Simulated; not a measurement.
**Bands by layer and vacuum level of the (110) face of WSi2 (12-atom slab)**

How far below the vacuum do the levels of the (110) face of WSi2 (12-atom slab) lie, and where along the normal do they sit? Spin–orbit coupling is left out of the bands unless a step names it.

Method: DFT, PBE, plane-wave PAW, scalar-relativistic; PAW set soft_1.

Report form: the programs' logs are mostly left out.

## (1) The structure

The cell holds 12 atoms: 8 Si and 4 W. Cell: a = 4.527 Å, b = 4.545 Å, c = 22.817 Å, α = 90.0°, β = 90.0°, γ = 120.1°. It derives from Si2W. How the cell was made: stoichiometric; both faces alike. Regions: L1, 3 atoms (2 Si and 1 W); L2, 3 atoms (1 W and 2 Si); L3, 3 atoms (2 Si and 1 W); rest, 3 atoms (2 Si and 1 W). Vacuum lies along c.

## (2) Relaxing the atoms

The cut or typed positions aren't at rest, and spectra shift with geometry, so the relaxation comes first. 6 atoms are held to stand for the bulk.

Input file input.yaml:

```yaml
crystal:
  lattice:
    - [4.5267083761, 0.0, 0.0]
    - [-2.2816823135, 3.930769225, 0.0]
    - [0.0, 0.0, 22.8174993201]
  atoms:
    - { symbol: Si, position: [0.3306, 0.6653, 0.649391904] }
    - { symbol: Si, position: [0.6694, 0.3347, 0.649391904] }
    - { symbol: W, position: [1.0, 1.0, 0.649391904] }
    - { symbol: W, position: [1.0, 0.5, 0.549797301] }
    - { symbol: Si, position: [0.3306, 0.1653, 0.549797301] }
    - { symbol: Si, position: [0.6694, 0.8347, 0.549797301] }
    - { symbol: Si, position: [0.3306, 0.6653, 0.450202699] }
    - { symbol: W, position: [1.0, 1.0, 0.450202699] }
    - { symbol: Si, position: [0.6694, 0.3347, 0.450202699] }
    - { symbol: Si, position: [0.3306, 0.1653, 0.350608096] }
    - { symbol: Si, position: [0.6694, 0.8347, 0.350608096] }
    - { symbol: W, position: [1.0, 0.5, 0.350608096] }
kpoints:
  mp_grid: { grid: [8, 8, 1] }
scf:
  occupations: { method: fermi_dirac, width: 0.05 }
  n_extra_bands: 11
hamiltonian:
  xc: pbe
  pseudopotentials: { kind: paw, paw: { folder: soft_1 } }
output:
  forces: true
  write_potential: true
  volumetric_format: []
relax:
  f_tol: 0.03
  max_steps: 45
  constraints: [{ sites: [3, 4, 5, 6, 7, 8] }]
```

Command:

```
$ dft run input.yaml --threads 4 --pin off --max-ram 14336MiB --backend cpu --events-out ev --progress --plain --runs-dir out
```

Elapsed: 95 s, on 4 threads of Intel Xeon at 2.50GHz (Skylake/Cascade Lake), shared host; peak memory 1.1 GiB.

Step by step:

```tsv
step	energy less that of the first step (eV)	largest force component (eV/Å)
1	0.0000	1.8100
2	-0.2048	1.4502
3	-0.3185	0.1125
4	-0.3231	0.0432
5	-0.3236	0.0028
```

Forces are held to the 8 operations that the run works with; a distortion that breaks them can't arise in this run.

The atoms that moved most (Å):

```tsv
atom	dx	dy	dz	length
W3	0.000	0.000	-0.117	0.117
W12	0.000	0.000	0.117	0.117
Si11	0.026	0.015	-0.077	0.082
Si10	-0.026	-0.015	-0.077	0.082
Si1	-0.026	-0.015	0.077	0.082
Si2	0.026	0.015	0.077	0.082
```

This step gave:

| Property | Result |
| --- | --- |
| free energy | -46629.2324 eV |
| energy at zero smearing | -46629.2109 eV |
| smearing term TS | 0.04295 eV |
| Fermi energy | 3.941 eV |
| symmetry operations | 8 |
| work function, upper face | 4.319 eV |
| work function, lower face | 4.319 eV |

The relaxation ends 27 meV an atom lower, with a largest force component of 0.0028 eV/Å on the free atoms.

## (3) Layer-resolved bands, DOS and potential

This is the main run. States are solved along the surface zone's path and weighed by where they lie along the normal, since photoemission sees the top layers.

Input file input.yaml:

```yaml
crystal:
  lattice:
    - [4.5267083761, 0.0, 0.0]
    - [-2.2816823135, 3.930769225, 0.0]
    - [0.0, 0.0, 22.8174993201]
  atoms:
    - { symbol: Si, position: [0.3230189202, 0.6615094601, 0.6527525239] }
    - { symbol: Si, position: [0.6769810798, 0.3384905399, 0.6527525239] }
    - { symbol: W, position: [1.0, 1.0, 0.6442843955] }
    - { symbol: W, position: [1.0, 0.5, 0.549797301] }
    - { symbol: Si, position: [0.3306, 0.1653, 0.549797301] }
    - { symbol: Si, position: [0.6694, 0.8347, 0.549797301] }
    - { symbol: Si, position: [0.3306, 0.6653, 0.450202699] }
    - { symbol: W, position: [1.0, 1.0, 0.450202699] }
    - { symbol: Si, position: [0.6694, 0.3347, 0.450202699] }
    - { symbol: Si, position: [0.3230189202, 0.1615094601, 0.3472474761] }
    - { symbol: Si, position: [0.6769810798, 0.8384905399, 0.3472474761] }
    - { symbol: W, position: [1.0, 0.5, 0.3557156045] }
kpoints:
  mp_grid: { grid: [10, 10, 1] }
scf:
  occupations: { method: fermi_dirac, width: 0.05 }
  n_extra_bands: 11
hamiltonian:
  xc: pbe
  pseudopotentials: { kind: paw, paw: { folder: soft_1 } }
output:
  forces: true
  write_potential: true
  volumetric_format: []
  dos:
    projected: true
    de: 0.05
    e_range: [-30, 12]
    method: { smearing: { sigma: 0.15, scheme: gaussian } }
  eigenstates:
    kpoints:
      - [0.5, 0.0, 0.0]
      - [0.4375, 0.0, 0.0]
      - [0.375, 0.0, 0.0]
      - [0.3125, 0.0, 0.0]
      - [0.25, 0.0, 0.0]
      - [0.1875, 0.0, 0.0]
      # [... 22 more points ...]
      - [0.07142857, 0.07142857, 0.0]
      - [0.03571429, 0.03571429, 0.0]
    e_range: [-8.0, 4.0]
    unfold:
      supercell_matrix: [[1, 0, 0], [0, 1, 0], [0, 0, 1]]
      layers:
        axis: 3
        edges: [0.171943, 0.423236, 0.575888, 0.575988, 0.828056]
```

Run time: 60 s. Hardware: 4 threads; peak memory 1.2 GiB; 3.8 min of CPU time.

This step gave:

```
free energy                                    : -46629.2243 eV
energy at zero smearing                        : -46629.1995 eV
smearing term TS                               : 0.04960 eV
Fermi energy                                   : 3.930 eV
zero of energy                                 : Fermi level
share of occupied states in no projected shell : 0.0178 of the occupied states in the window
DOS at the Fermi level                         : 6.072 states/eV/cell
work function, upper face                      : 4.335 eV
work function, lower face                      : 4.335 eV
```

A(k,E), total over k along the path and E. Zero: Fermi level.

Ten even steps from '_' (0.1 eV⁻¹) to '@' (8.4 eV⁻¹), each cell a mean:
```
++==--==::....::==++++========++**++==++++--......==++++====
--====....______......::++++++====--==--..________......::==
++++::....________::--==::::::..::--==..__..________..::==--
::::==..____________::________::::::::--::____________::..__
::====--::::--....::....--------::..__..::..::--::..::....--
::..__--==%%@@%%++::--::____..::====--::--==##@@%%**--::::..
++==..--##==::==++==....::::::::::::==----**++::==++++::....
++++##**--____..----==--::::::::::::--++**==..__..----==--::
--==--::....::::::==++::....--======--::::....::::::--++--..
==--==--..::::::--====**%%##++==++**##**==::::::::::====**##
%%%%@@%%%%##########**####**##@@%%**++##@@%%##########****##
==++++##%%**++**##++--::::--++--++**==----####++******==::::
__..::==++==--------==++**==--==----++++**====------::==++**
::::----::::::----====++====::::..__..----==--::----====++==
::----::--==++======--::------..____....__::==++==++==--::--
++==....::------::::--::..----..::--::::--::------::::----::
--::::::::::++::..--==++**--..--::__::::--..::++--::::--++**
..::..__..--++==--..______::..........::..::--++++--::______
______::====----::__________::....::::____..--------..______
..____::--::..::::--__________--++--______----..::::--..____
__....::::____..::..::..____....__..____--::______::__::..__
____..::..______......::--::________..::--..______....__::--
```
Columns: k along the path (Å⁻¹) from 0 to 3.79 (not evenly spaced); rows upwards: E (eV) from -7.7 to 3.07.

A(k,E), top over k along the path and E. Zero: Fermi level.

Values in eV⁻¹, 12 rows by 16 columns, each cell a mean:
```
1.36 0.90 0.30 0.22 0.60 0.77 1.15 1.30 1.46 1.35 1.02 0.45 0.21 0.49 0.75 1.06
1.14 0.59 0.14 0.07 0.11 0.70 0.73 0.53 0.49 0.78 0.54 0.17 0.07 0.07 0.54 0.83
0.60 1.01 0.62 1.41 0.68 0.69 0.83 0.86 1.01 0.69 0.79 0.60 1.40 0.78 0.76 0.77
0.94 1.08 2.34 1.70 2.09 1.07 0.56 0.42 0.73 1.01 1.42 2.20 1.70 2.09 1.28 0.59
1.50 1.57 0.69 0.48 0.87 1.45 0.56 0.88 1.10 1.12 1.09 0.84 0.48 0.76 1.36 0.76
1.66 1.54 1.32 1.24 1.33 1.24 2.04 1.92 1.88 1.77 1.85 1.43 1.22 1.28 1.25 1.87
0.78 1.26 1.60 1.14 1.35 1.18 0.84 0.87 0.75 0.97 1.00 1.45 1.13 1.35 1.21 0.89
0.78 0.82 0.91 1.22 0.97 1.17 1.52 1.09 0.42 0.30 0.68 0.73 1.24 0.99 1.11 1.47
0.92 0.73 0.59 1.09 0.75 0.78 0.80 0.92 0.54 0.71 0.79 0.78 1.06 0.86 0.76 0.81
0.43 0.28 0.73 1.14 0.74 0.41 0.35 0.40 0.57 0.50 0.54 0.66 1.19 0.86 0.45 0.34
0.30 0.34 0.81 0.35 0.63 0.29 0.04 0.18 0.82 0.57 0.11 0.74 0.34 0.57 0.40 0.05
0.11 0.55 0.19 0.03 0.29 0.48 0.50 0.37 0.09 0.21 0.69 0.34 0.03 0.23 0.43 0.52
```
Columns: k along the path (Å⁻¹) from 0 to 3.79 (not evenly spaced); rows upwards: E (eV) from -7.7 to 3.07.

A(k,E), middle over k along the path and E. Zero: Fermi level.

Ten even steps from '0' (0.03 eV⁻¹) to '9' (4.00 eV⁻¹), each cell a mean:
```
323431135653333443345411256643
223220002112443333332110011114
332210000223221123300100001232
223200000010000112222000000100
243211210100111110001112101001
310112232111000122111222321010
530010000101122122310000001011
232110001023221111222100000132
132001111231001222221001112310
334212222333332234553122223433
569977677877777865479766778777
443685555432356478533665554323
001444333234432433556433332344
113321124322222100122421244222
133123233321123100100232343311
541113221132132012112132311332
321111411345730210122113112456
222001433100022011122224432100
000235432000002111200134320000
100124232200000343000242322100
001120012011001111001410120110
000210002101320000114100011013
```
Columns: k along the path (Å⁻¹) from 0 to 3.79 (not evenly spaced); rows upwards: E (eV) from -7.7 to 3.07.

Peaks of A(k,E) at the labelled points: for each region the eleven nearest the zero at most, each over 6 % of that point's highest, and the highest may be left out; weight and spread sum the levels within three half widths or 0.3 eV, so near peaks share levels. Peaks of the spectral function, the first 40 of 160 rows:

```tsv
point	weight on	E (eV)	A (1/eV)	weight near the peak	rms spread of levels (eV)
(½,0)	total	-1.84	9.524	3	0.064
(½,0)	total	-1.42	4.775	1	0
(½,0)	total	-0.92	5.331	3	0.124
(½,0)	total	-0.76	6.199	3	0.124
(½,0)	total	-0.64	5.905	3	0.124
(½,0)	total	-0.3	4.948	1	0
(½,0)	total	0.06	7.459	2	0.033
(½,0)	total	0.38	4.738	2	0.144
(½,0)	total	1	4.308	1	0
(½,0)	total	1.62	5.423	3	0.095
(½,0)	total	1.8	8.423	3	0.095
(½,0)	top	-1.84	2.687	0.86	0.066
(½,0)	top	-1.42	1.614	0.341	0
(½,0)	top	-0.92	2.08	1.203	0.125
(½,0)	top	-0.76	2.41	1.203	0.125
(½,0)	top	-0.64	2.327	1.203	0.125
(½,0)	top	-0.3	1.221	0.231	0
(½,0)	top	0.08	1.833	0.679	0.145
(½,0)	top	0.38	0.987	0.488	0.141
(½,0)	top	1	1.35	0.316	0
(½,0)	top	1.62	1.541	0.929	0.091
(½,0)	top	1.8	2.75	0.929	0.091
(½,0)	middle	-1.84	4.166	1.286	0.061
(½,0)	middle	-1.42	1.552	0.318	0
(½,0)	middle	-0.92	1.173	0.596	0.122
(½,0)	middle	-0.76	1.382	0.596	0.122
(½,0)	middle	-0.64	1.255	0.596	0.122
(½,0)	middle	-0.3	2.514	0.54	0
(½,0)	middle	0.04	3.878	1.038	0.033
(½,0)	middle	0.38	2.775	1.03	0.142
(½,0)	middle	1	1.613	0.369	0
(½,0)	middle	1.62	2.348	1.145	0.098
(½,0)	middle	1.8	2.933	1.145	0.098
Γ	total	-3.36	4.527	1	0
Γ	total	-2.84	7.339	3	0.11
Γ	total	-2.62	5.628	3	0.11
Γ	total	-2.22	8.283	3	0.071
Γ	total	-1.8	7.283	2	0.036
Γ	total	-1.04	4.261	1	0
Γ	total	0.26	10.84	4	0.097
```

The DOS has structure finer than the step of the table below, so its rows give means over 1 eV, whole bins alone (the curve runs from -15.0 to 2.77 eV). Peaks (eV: height): total -9.0: 4.34, -2.0: 14.4, -0.9: 7.33, -0.4: 8.4; W 5d -2.0: 7.17, -0.9: 4.46, -0.4: 5.48; Si 3p -5.2: 3.00, -2.0: 6.14, -0.9: 2.23, -0.5: 2.26; Si 3s -11.2: 1.19, -9.9: 1.52, -9.0: 2.33, -8.3: 1.93; W 6s -11.8: 0.420, -11.2: 0.395, -5.7: 0.368, 0.7: 0.341.

* holds the states left over by the projection beside any projected weight of its own. Table of DOS by E, zero at the Fermi level; means over each step; values in states/eV/cell:

```tsv
E (eV)	total	W 5d	Si 3p	Si 3s	W 6s	W 6p*
-14	2.0e-4	0	1.1e-5	1.1e-4	7.8e-5	6.2e-7
-13	0.458	0.00253	0.0487	0.242	0.159	0.00255
-12	1.06	0.0188	0.205	0.555	0.268	0.0143
-11	1.69	0.0702	0.436	0.890	0.259	0.0320
-10	2.44	0.216	0.675	1.26	0.243	0.0450
-9	3.69	0.637	0.916	1.90	0.174	0.0629
-8	3.08	0.635	0.946	1.36	0.0915	0.0470
-7	2.52	0.613	0.852	0.938	0.0868	0.0299
-6	3.18	0.756	1.64	0.477	0.263	0.0433
-5	4.59	1.22	2.59	0.446	0.247	0.0810
-4	4.87	1.58	2.39	0.540	0.238	0.117
-3	7.25	3.59	2.73	0.502	0.232	0.195
-2	11.8	6.17	4.71	0.464	0.124	0.379
-1	5.80	3.54	1.77	0.199	0.0750	0.209
0	6.45	3.89	1.74	0.360	0.159	0.309
1	3.67	1.78	0.995	0.538	0.140	0.223
2	4.36	1.87	1.51	0.600	0.109	0.269
```

Sums over each group's atoms; a table of it gives point samples, which can step over narrow peaks. Table of DOS of the group by E, zero at the Fermi level; 7 of 16 lines; values in states/eV:

```tsv
E (eV)	layer 1: W 5d	other layers: W 5d	layer 2: W 5d	layer 3: W 5d	layer 1: Si 3p	other layers: Si 3p	layer 2: Si 3p
-14	0	0	0	0	0	0	0
-13	2.9e-4	2.9e-4	0.00113	0.00113	0.0126	0.0126	0.0136
-12	0.00410	0.00410	0.00604	0.00604	0.0300	0.0300	0.0783
-11	0.00780	0.00780	0.0143	0.0143	0.0530	0.0530	0.110
-10	0.0452	0.0452	0.0663	0.0663	0.136	0.136	0.251
-9	0.133	0.133	0.284	0.284	0.181	0.181	0.284
-8	0.127	0.127	0.198	0.198	0.212	0.212	0.246
-7	0.159	0.159	0.178	0.178	0.201	0.201	0.262
-6	0.126	0.126	0.192	0.192	0.245	0.245	0.456
-5	0.283	0.283	0.301	0.301	0.589	0.589	0.570
-4	0.394	0.394	0.422	0.422	0.770	0.770	0.488
-3	0.721	0.721	1.12	1.12	0.657	0.657	0.653
-2	1.49	1.49	2.02	2.02	1.27	1.27	1.72
-1	1.44	1.44	0.588	0.588	0.602	0.602	0.403
0	1.18	1.18	0.692	0.692	0.670	0.670	0.151
1	0.275	0.275	0.285	0.285	0.248	0.248	0.0917
2	0.351	0.351	0.451	0.451	0.349	0.349	0.248
```

This run's widths, added to any smearing of the DOS itself: Gaussian 0.45 eV, Lorentzian 0.2 eV plus 0.08 an eV of depth. The intensity by binding energy, zero at the Fermi level; values in % of the maximum within 13 eV:

```tsv
binding energy (eV)	21.2 eV	60 eV	100 eV	1486.7 eV	5414.7 eV
-1.0	3.05	3.10	3.02	3.09	3.11
-0.5	7.14	7.10	6.53	7.09	7.16
0.0	40.0	39.0	33.8	39.0	39.5
0.5	72.7	71.1	61.3	70.7	71.6
1.0	65.1	64.5	57.9	63.8	64.4
1.5	77.6	77.9	74.8	76.9	77.0
2.0	99.7	99.7	99.7	99.7	99.8
2.5	83.2	81.9	81.6	83.7	84.1
3.0	60.9	61.4	63.8	62.5	62.9
3.5	41.5	44.7	51.2	44.3	44.4
4.0	30.8	35.7	44.6	33.9	33.7
4.5	25.5	31.4	41.9	28.9	28.5
5.0	22.1	28.0	38.7	25.4	25.0
5.5	18.3	23.7	33.9	21.7	21.4
6.0	14.9	19.5	28.4	18.5	18.4
6.5	13.0	17.4	25.6	17.3	17.1
7.0	12.1	16.6	24.7	17.1	16.7
7.5	11.4	16.1	24.6	16.9	16.5
8.0	11.2	16.5	26.5	17.8	17.3
8.5	10.8	16.8	28.0	18.5	18.0
9.0	10.1	16.2	27.8	18.3	17.9
9.5	7.83	13.6	24.5	15.5	15.3
10.0	5.38	10.5	20.2	12.1	12.1
10.5	3.65	8.15	16.4	9.52	9.64
11.0	2.33	6.29	13.3	7.54	7.79
11.5	-	4.90	10.7	6.07	6.44
12.0	-	3.67	8.12	4.69	5.10
12.5	-	2.66	5.90	3.50	3.88
13.0	-	1.89	4.13	2.52	2.82
13.5	-	1.28	2.67	1.66	1.84
14.0	-	0.897	1.77	1.11	1.20
14.5	-	0.684	1.28	0.818	0.868
15.0	-	0.554	1.00	0.647	0.678
```

Maxima picked by a test of local sharpness, so broad peaks and shoulders can be missing; peaks within 0.45 eV of a curve's cut are left out. Valence peaks, by row:

```tsv
photon energy (eV)	binding energy (eV)	height (% of the maximum within 13 eV)	main shell	its share (%)
21.2	2	100	W 5d	97.69
21.2	0.5	72.99	W 5d	98.52
60	2	100	W 5d	82.21
60	0.5	71.39	W 5d	88.47
100	2	100	W 5d	53.09
100	0.5	61.5	W 5d	65.28
1487	2	100	W 5d	92.2
1487	0.5	70.99	W 5d	94.81
5415	2	100	W 5d	94.69
5415	0.5	71.88	W 5d	95.97
```

The planar mean, electrostatic potential oscillates, so the rows of the table below give means over windows of 1 Å about each position, cut where the curve ends. Its maxima inside the range that stand out by 2 % of the span (Å: eV): 9.1: -1.62, 11.4: -1.57, 13.7: -1.62. Its minima: 8.1: -16.1, 10.3: -16.6, 12.5: -16.6, 14.7: -16.1.

From the Fermi level. Table of planar mean, electrostatic potential by z; means over each step:

```tsv
z (Å)	planar mean, electrostatic potential (eV)
0	4.34
1	4.34
2	4.34
3	4.33
4	4.33
5	4.29
6	3.80
7	-2.36
8	-14.7
9	-4.62
10	-13.7
11	-7.60
12	-10.2
13	-11.5
14	-6.31
15	-14.0
16	-0.0247
17	4.00
18	4.31
19	4.33
20	4.34
21	4.34
22	4.34
```

Shapes are the site's partial DOS without matrix elements, which overweights lines from ligand s bands. Table of intensity by emission energy less the core level's binding energy, zero at the Fermi level; read off at these points; values in % of the unpolarised maximum:

```tsv
emission energy less the core level's binding energy (eV)	Si K-beta	Si K-beta, E along x	Si K-beta, E along y	Si K-beta, E along z	Si L2,3	W L-beta5
-15	1.12	1.19	1.16	1.02	2.74	7.00
-14	1.73	1.81	1.77	1.61	5.53	8.55
-13	3.30	3.38	3.36	3.14	16.8	10.7
-12	6.49	6.66	6.69	6.11	32.9	13.5
-11	10.9	11.3	11.5	9.97	50.9	17.4
-10	16.2	17.5	17.0	14.1	73.9	22.4
-9	20.9	25.8	21.8	15.1	99.7	28.2
-8	23.0	29.8	24.6	14.5	78.4	34.7
-7	25.9	33.3	28.5	15.8	58.6	42.4
-6	39.6	46.4	44.4	27.9	33.7	52.3
-5	55.8	56.3	58.0	53.1	30.2	64.9
-4	58.8	52.2	56.3	67.9	34.2	79.9
-3	68.2	61.8	69.0	73.8	32.8	93.9
-2	99.7	92.6	95.7	111	30.9	100.0
-1	51.2	46.2	47.1	59.9	16.0	92.7
0	26.7	26.1	27.5	22.8	7.90	74.7
1	5.07	4.87	5.03	5.06	0.920	54.1
```

Sums over each group's atoms; left-over states aren't shared out by site. Site centres, by row:

```tsv
group	element	shell	occupied states	centre of occupied part (eV)	centre up to the window's top (eV)
layer 1	Si	3s	2.532	-7.593	-6.06
layer 1	Si	3p	5.237	-3.798	-2.733
layer 1	W	6s	0.6351	-6.716	-5.227
layer 1	W	5d	5.319	-2.559	-1.653
layer 2	W	6s	0.6255	-7.778	-6.912
layer 2	W	5d	5.339	-3.262	-2.182
layer 2	Si	3s	2.403	-7.959	-6.784
layer 2	Si	3p	5.193	-4.664	-3.901
layer 3	Si	3s	2.403	-7.959	-6.784
layer 3	Si	3p	5.193	-4.664	-3.901
layer 3	W	6s	0.6255	-7.778	-6.912
layer 3	W	5d	5.339	-3.262	-2.182
other layers	Si	3s	2.532	-7.593	-6.06
other layers	Si	3p	5.237	-3.798	-2.733
other layers	W	6s	0.6351	-6.716	-5.227
other layers	W	5d	5.319	-2.559	-1.653
```

Table of broadened DOS, unweighted empty DOS by E, zero at the Fermi level; read off at these points:

E (eV), broadened DOS, unweighted empty DOS (states/eV/cell) and a bar:
```
    -0.93       0.00 
    -0.82       0.00 
    -0.72       0.00 
    -0.62       0.01 
    -0.53       0.05 
    -0.42       0.16 #
    -0.33       0.41 ##
    -0.23       0.90 #####
    -0.03       2.69 ##############
     0.07       3.75 ####################
     0.17       4.65 #########################
     0.28       5.26 ############################
     0.38       5.57 ##############################
     0.47       5.64 ##############################
     0.57       5.48 #############################
     0.68       5.11 ###########################
     0.78       4.55 ########################
     0.88       3.88 #####################
     0.97       3.26 #################
     1.07       2.84 ###############
     1.18       2.69 ##############
     1.27       2.80 ###############
     1.48       3.44 ##################
     1.57       3.75 ####################
     1.68       3.95 #####################
     1.77       4.04 ######################
     1.88       4.06 ######################
     1.98       4.10 ######################
     2.08       4.21 ######################
     2.17       4.44 ########################
```

Recipe: projected DOS times atomic cross section and asymmetry factor (unpolarised light, 45° from the beam), occupied states only, Fermi edge at 300 K, a Lorentzian width of 0.2 eV growing by 0.08 eV per eV of binding energy, and a resolution of 0.45 eV. Each atom is damped by exp[−depth/(λ cos θ)], θ = 0° from the normal, λ from the universal curve. Curves are cut 10 eV under the photon energy, above any shell that the free atom's threshold puts out of reach, or at the lower edge of the window: 11.2 eV at 21.2 eV, 15.1 eV at 60 eV, 15.1 eV at 100 eV, 15.1 eV at 1486.7 eV and 15.1 eV at 5414.7 eV. A star in tables and legends marks shells that hold the states left over by the projection (1.8 % of the filled ones), a stand-in for orbitals that the files don't project on. Matrix elements of the solid and inelastic losses aren't modelled, nor non-dipole terms, which matter above 3 keV.

(Continued in part 2 of 2.)

[Logs are printed without paths, hosts, clocks, repeated set-up lines and the standing remarks that a program may print on its own settings, such as how far it seeks lower states.]

[Hosts, paths, dates, database ids (printed as entryN), source tags and the programs' standing remarks are cut or masked in the printed files.]

[Maps of the electrostatic potential energy from the program leave out the sawtooth potential of an applied field or a dipole correction, so their vacuum need not be flat; work functions include it.]
